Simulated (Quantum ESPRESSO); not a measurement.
# TlBi2 (P6/mmm): phonons by level of theory, part 3 of 3

Aim: how far do the phonons of TlBi2 (P6/mmm) hang on the functional and the potentials?

Quantum ESPRESSO 7.5; DFT LDA, scalar-relativistic, plane waves, PseudoDojo norm-conserving pseudopotentials.

So far. Step 6 (Zone-centre analysis): The rule moves no optical mode by more than 0.1 cm⁻¹. Step 9 (Zone-centre response, PBEsol, PseudoDojo NC): The acoustic modes at Γ come out as far as 4.7 cm⁻¹ from zero, where they should vanish, a small numerical error.

**10. Zone-centre analysis, PBEsol, PseudoDojo NC**

Level of this step: DFT PBEsol, scalar-relativistic, plane waves, PseudoDojo norm-conserving pseudopotentials (Quantum ESPRESSO).

dynmat.in reads:

```
 &input
    fildyn='g.dyn',
    asr='crystal',
    fileig='dynmat.eig',
 /
```

On the command line:

```console
> dynmat.x -in dynmat.in > dynmat.out
```

The log of the run:

```text
[banners, grids, parts of the stress and lines that vanish by symmetry left out]
[banner, memory and clock lines left out]
Program DYNMAT v.7.5

     Reading Dynamical Matrix from file g.dyn
     ...Force constants read
     ...epsilon and Z* not read (not found on file)
     Acoustic Sum Rule: || Z*(ASR) - Z*(orig)|| =    0.000000E+00
     Acoustic Sum Rule: ||dyn(ASR) - dyn(orig)||=    6.130052E-04
     A direction for q was not specified:TO-LO splitting will be absent

     Polarizability (A^3 units)
     multiply by 1.000000 for Clausius-Mossotti correction
         0.000000    0.000000    0.000000
         0.000000    0.000000    0.000000
         0.000000    0.000000    0.000000

     IR activities are in (D/A)^2/amu units

# mode   [cm-1]    [THz]      IR
    1     -0.00   -0.0000    0.0000
    2     -0.00   -0.0000    0.0000
[...]
8     80.54    2.4146    0.0000
    9     80.54    2.4146    0.0000

[end of the log left out, with the tail of the file of modes that dynmat.x writes under the same name]
```

Run time: 0.47 s. Hardware: 1 thread of Arm Neoverse V2, shared host.

Unit eigenvectors of the mass-weighted matrix after the sum rule; no LO-TO term. Modes at Γ, with each element's share of the kinetic energy:

| mode | frequency (cm⁻¹) | symmetry | Tl % | Bi % |
| --- | --- | --- | --- | --- |
| 1 | 0.0 | acoustic | 33 | 67 |
| 2 | 0.0 | acoustic | 33 | 67 |
| 3 | 0.0 | acoustic | 33 | 67 |
| 4 | 26.5 | B1g | 0 | 100 |
| 5 | 30.7 | A2u | 67 | 33 |
| 6 | 57.5 | E1u | 67 | 33 |
| 7 | 57.5 | E1u | 67 | 33 |
| 8 | 80.5 | E2g | 0 | 100 |
| 9 | 80.5 | E2g | 0 | 100 |

With PBEsol and PseudoDojo NC the highest optical mode lies at 81 cm⁻¹, -3.9 % from the first level, in a cell 3.1 % larger.

**11. Check by a frozen phonon, PBEsol, PseudoDojo NC**

The atoms are moved along one mode, by 0.015 Å at most in any Cartesian component, and the restoring forces give its frequency without the response code: a check of the response kernel of this functional.

frozen.in reads:

```
 &control
    calculation='scf',
    prefix='x',
    outdir='./tmp',
    pseudo_dir='./pseudo',
    tprnfor=.true.,
 /
 &system
    ibrav=0,
    nat=3,
    ntyp=2,
    ecutwfc=66.0,
    occupations='smearing',
    smearing='mv',
    degauss=0.02,
 /
 &electrons
    conv_thr=1.0d-11,
    mixing_beta=0.7,
    electron_maxstep=100,
 /
ATOMIC_SPECIES
 Tl    204.3800  Tl.upf
 Bi    208.9804  Bi.upf
CELL_PARAMETERS angstrom
     5.663030099    0.000000000    0.000000000
    -2.831515049    4.904327928    0.000000000
     0.000000000    0.000000000    3.307854760
ATOMIC_POSITIONS crystal
 Tl     0.000000000   0.000000000   0.000000000
 Bi     0.670684736   0.336071954   0.500000000
 Bi     0.329315264   0.663928046   0.500000000
K_POINTS automatic
 9 9 12 0 0 0
```

On the command line:

```console
> OMP_NUM_THREADS=1 mpirun -n 4 pw.x -nk 4 -in frozen.in > frozen.out
```

The log of the run:

```text
[banner, memory and clock lines left out]
Program PWSCF v.7.5

     Message from routine setup:
     using ibrav=0 with symmetry is DISCOURAGED, use correct ibrav instead

     G-vector sticks info

     bravais-lattice index     =            0
     lattice parameter (alat)  =      10.7016  a.u.
     unit-cell volume          =     619.9710 (a.u.)^3
     number of atoms/cell      =            3
     number of atomic types    =            2
     number of electrons       =        43.00
     number of Kohn-Sham states=           26
     kinetic-energy cutoff     =      66.0000  Ry
     charge density cutoff     =     264.0000  Ry
     scf convergence threshold =      1.0E-11
     mixing beta               =       0.7000
     number of iterations used =            8  plain     mixing
     Exchange-correlation= PBESOL
                           (   1   4  10   8   0   0   0)

     celldm(1)=  10.701576  celldm(2)=   0.000000  celldm(3)=   0.000000
     celldm(4)=   0.000000  celldm(5)=   0.000000  celldm(6)=   0.000000

     crystal axes: (cart. coord. in units of alat)
               a(1) = (   1.000000   0.000000   0.000000 )
               a(2) = (  -0.500000   0.866025   0.000000 )
               a(3) = (   0.000000   0.000000   0.584114 )

     reciprocal axes: (cart. coord. in units 2 pi/alat)
               b(1) = (  1.000000  0.577350 -0.000000 )
               b(2) = (  0.000000  1.154701  0.000000 )
               b(3) = (  0.000000 -0.000000  1.711995 )

     PseudoPot. # 1 for Tl read from file:
     ./pseudo/Tl.upf
     Pseudo is Norm-conserving + core correction, Zval = 13.0
     Using radial grid of 2008 points,  6 beta functions with:
                l(1) =   0
                l(2) =   0
                l(3) =   1
                l(4) =   1
                l(5) =   2
                l(6) =   2

     PseudoPot. # 2 for Bi read from file:
     ./pseudo/Bi.upf
     Pseudo is Norm-conserving + core correction, Zval = 15.0
     Using radial grid of 1472 points,  6 beta functions with:
                l(1) =   0
                l(2) =   0
                l(3) =   1
                l(4) =   1
                l(5) =   2
                l(6) =   2

     atomic species   valence    mass     pseudopotential
     Tl               13.00   204.38000     Tl( 1.00)
     Bi               15.00   208.98040     Bi( 1.00)

      4 Sym. Ops., with inversion, found

   Cartesian axes

     site n.     atom                  positions (alat units)
         1        Tl     tau(   1) = (   0.0000000   0.0000000   0.0000000  )
         2        Bi     tau(   2) = (   0.5026488   0.2910468   0.2920570  )
         3        Bi     tau(   3) = (  -0.0026488   0.5749786   0.2920570  )

     number of k points=   287  Marzari-Vanderbilt smearing, width (Ry)=  0.0200

     Number of k-points >= 100: set verbosity='high' to print them.

     Dense  grid:    44805 G-vectors     FFT dimensions: (  60,  60,  36)

     Initial potential from superposition of free atoms

     starting charge      42.9940, renormalised to      43.0000
     Starting wfcs are   27 randomized atomic wfcs

     per-process dynamical memory:   197.3 Mb

     Self-consistent Calculation

     iteration #  1     ecut=    66.00 Ry     beta= 0.70
     Davidson diagonalization with overlap
     ethr =  1.00E-02,  avg # of iterations =  2.9

     Threshold (ethr) on eigenvalues was too large:
     Diagonalizing with lowered threshold

     Davidson diagonalization with overlap
     ethr =  1.51E-05,  avg # of iterations =  6.6

     total energy              =    -449.09818807 Ry
     estimated scf accuracy    <       0.00816437 Ry

     iteration #  2     ecut=    66.00 Ry     beta= 0.70
     Davidson diagonalization with overlap
     ethr =  1.90E-05,  avg # of iterations =  2.1

     total energy              =    -449.09986461 Ry
     estimated scf accuracy    <       0.00126088 Ry

     iteration #  3     ecut=    66.00 Ry     beta= 0.70
     Davidson diagonalization with overlap
     ethr =  2.93E-06,  avg # of iterations =  2.2

     total energy              =    -449.10015425 Ry
     estimated scf accuracy    <       0.00018601 Ry

     iteration #  4     ecut=    66.00 Ry     beta= 0.70
     Davidson diagonalization with overlap
     ethr =  4.33E-07,  avg # of iterations =  2.2

     total energy              =    -449.10020393 Ry
     estimated scf accuracy    <       0.00001890 Ry

     iteration #  5     ecut=    66.00 Ry     beta= 0.70
     Davidson diagonalization with overlap
     ethr =  4.40E-08,  avg # of iterations =  2.0

     total energy              =    -449.10020745 Ry
     estimated scf accuracy    <       0.00000020 Ry

     iteration #  6     ecut=    66.00 Ry     beta= 0.70
     Davidson diagonalization with overlap
     ethr =  4.64E-10,  avg # of iterations =  4.0

     total energy              =    -449.10020754 Ry
     estimated scf accuracy    <       0.00000002 Ry

     iteration #  7     ecut=    66.00 Ry     beta= 0.70
     Davidson diagonalization with overlap
     ethr =  4.46E-11,  avg # of iterations =  2.1

     total energy              =    -449.10020754 Ry
     estimated scf accuracy    <          3.8E-09 Ry

     iteration #  8     ecut=    66.00 Ry     beta= 0.70
     Davidson diagonalization with overlap
     ethr =  8.80E-12,  avg # of iterations =  2.0

     total energy              =    -449.10020754 Ry
     estimated scf accuracy    <          1.1E-10 Ry

     iteration #  9     ecut=    66.00 Ry     beta= 0.70
     Davidson diagonalization with overlap
     ethr =  2.64E-13,  avg # of iterations =  2.7

     End of self-consistent calculation

     Number of k-points >= 100: set verbosity='high' to print the bands.

     the Fermi energy is    11.2543 ev

!    total energy              =    -449.10020754 Ry
     estimated scf accuracy    <          6.0E-12 Ry
     smearing contrib. (-TS)   =      -0.00002077 Ry
     internal energy E=F+TS    =    -449.10018677 Ry

     The total energy is F=E-TS. E is the sum of the following terms:
     one-electron contribution =    -107.33655047 Ry
     hartree contribution      =      83.20396310 Ry
     xc contribution           =    -123.92558369 Ry
     ewald contribution        =    -301.04201571 Ry

     convergence has been achieved in   9 iterations

     Forces acting on atoms (cartesian axes, Ry/au):

     atom    1 type  1   force =     0.00000000    0.00000000    0.00000000
     atom    2 type  2   force =    -0.00306910   -0.00262896    0.00000000
     atom    3 type  2   force =     0.00306910    0.00262896    0.00000000

     Total force =     0.005715     Total SCF correction =     0.000017

     XML data file, charge density, pseudopotentials, collected wavefunctions
```

The job ended after 2.4 min (4 MPI ranks).

Numbers from this step:

| Item | Value |
| --- | --- |
| frequency from the forces | 81.9 cm⁻¹ |
| frequency from linear response | 80.5 cm⁻¹ |

The forces give 81.9 cm⁻¹ against 80.5 cm⁻¹ from linear response after the sum rule.

**12. A frozen mode, PBEsol, PseudoDojo NC**

The atoms are moved along one mode, by 0.015 Å at most in any Cartesian component, and the restoring forces give its frequency without the response code: a check of the response kernel of this functional.

frozen.in, as its differences from that of step 11:

```diff
@@ -30,4 +30,4 @@
  Tl     0.000000000   0.000000000   0.000000000
- Bi     0.670684736   0.336071954   0.500000000
- Bi     0.329315264   0.663928046   0.500000000
+ Bi     0.666666667   0.333333333   0.504534661
+ Bi     0.333333333   0.666666667   0.495465339
 K_POINTS automatic
```

The log of the run:

```text
[banners, grids, parts of the stress and lines that vanish by symmetry left out]
[banner, memory and clock lines left out]
Program PWSCF v.7.5

[...]
kinetic-energy cutoff     =      66.0000  Ry
     charge density cutoff     =     264.0000  Ry
     scf convergence threshold =      1.0E-11
[...]
Exchange-correlation= PBESOL
                           (   1   4  10   8   0   0   0)
[...]
12 Sym. Ops., with inversion, found
[...]
number of k points=   119  Marzari-Vanderbilt smearing, width (Ry)=  0.0200
[...]
End of self-consistent calculation
[...]
the Fermi energy is    11.2534 ev
!    total energy              =    -449.10035050 Ry
[...]
convergence has been achieved in   8 iterations
[...]
atom    1 type  1   force =     0.00000000    0.00000000    0.00000000
     atom    2 type  2   force =     0.00000000    0.00000000   -0.00032670
     atom    3 type  2   force =     0.00000000    0.00000000    0.00032670
     Total force =     0.000462     Total SCF correction =     0.000001

     XML data file, charge density, pseudopotentials, collected wavefunctions
```

The job ended after 53 s (4 MPI ranks).

Numbers from this step:

```
frequency from the forces      : 27 cm⁻¹
frequency from linear response : 26.5 cm⁻¹
```

The forces give 27.0 cm⁻¹ against 26.5 cm⁻¹ from linear response after the sum rule.

**13. All levels side by side**

Crystal sum rule. Levels:

| functional | potentials | ecutwfc (Ry) | k mesh | volume (Å³/atom) | pressure (GPa) | gap (eV) | optical mode 1 (cm⁻¹) | optical mode 2 (cm⁻¹) | optical mode 3 (cm⁻¹) | optical mode 4 (cm⁻¹) | optical mode 5 (cm⁻¹) | optical mode 6 (cm⁻¹) | mean ε∞ | CPU time (s) |
| --- | --- | --- | --- | --- | --- | --- | --- | --- | --- | --- | --- | --- | --- | --- |
| LDA | PseudoDojo norm-conserving | 70 | 9x9x12 | 29.69 | -0.01 | 0 | 27.96 | 28.93 | 58.77 | 58.77 | 83.82 | 83.82 | – | 5691 |
| PBEsol | PseudoDojo norm-conserving | 66 | 9x9x12 | 30.62 | -0.04 | 0 | 26.5 | 30.7 | 57.48 | 57.48 | 80.54 | 80.54 | – | 5481 |

**14. Outcome**

```yaml
space_group_after_relaxation: P6/mmm
volume_per_atom: 29.7 Å³
highest_optical_zone_centre_mode_no_lo_to_term: 83.8 cm⁻¹
lowest_optical_zone_centre_mode: 28.0 cm⁻¹
imaginary_optical_modes_at_the_zone_centre_first_level_no_q_mesh_in_this_session: none
highest_listed_optical_mode_lda_with_pseudodojo_nc: 83.82 cm⁻¹
highest_listed_optical_mode_pbesol_with_pseudodojo_nc: 80.54 cm⁻¹
```

In words: Counted from their means, the levels span 3.1 % in volume and 4.0 % in the highest listed mode. At the LDA level the optical modes of TlBi2 (P6/mmm) at the zone centre run from 28 to 84 cm⁻¹. Of the 6 optical modes, 1 is silent, 3 are infrared active alone and 2 are Raman active alone; inversion symmetry keeps the two sets apart. These are harmonic frequencies at zero temperature: anharmonic shifts and linewidths and thermal expansion are left out. Spin-orbit coupling is left out, which can matter for the heavy elements here. In a metal the frequencies hang on the k mesh and the smearing, most of all near Kohn anomalies. The runs are without spin polarisation, although the cell has an odd electron count or an open d or f shell, so a magnetic state was not tested. The structure comes from a database and need not be the phase that is stable at ambient conditions.

[Host names and launcher messages were left out of these logs when they were recorded.]

[Logs are printed without paths, hosts, clocks, repeated set-up lines and the standing remarks that a program may print on its own settings, such as how far it seeks lower states.]

[Hosts, paths, dates, database ids (printed as entryN), source tags and the programs' standing remarks are cut or masked in the printed files.]
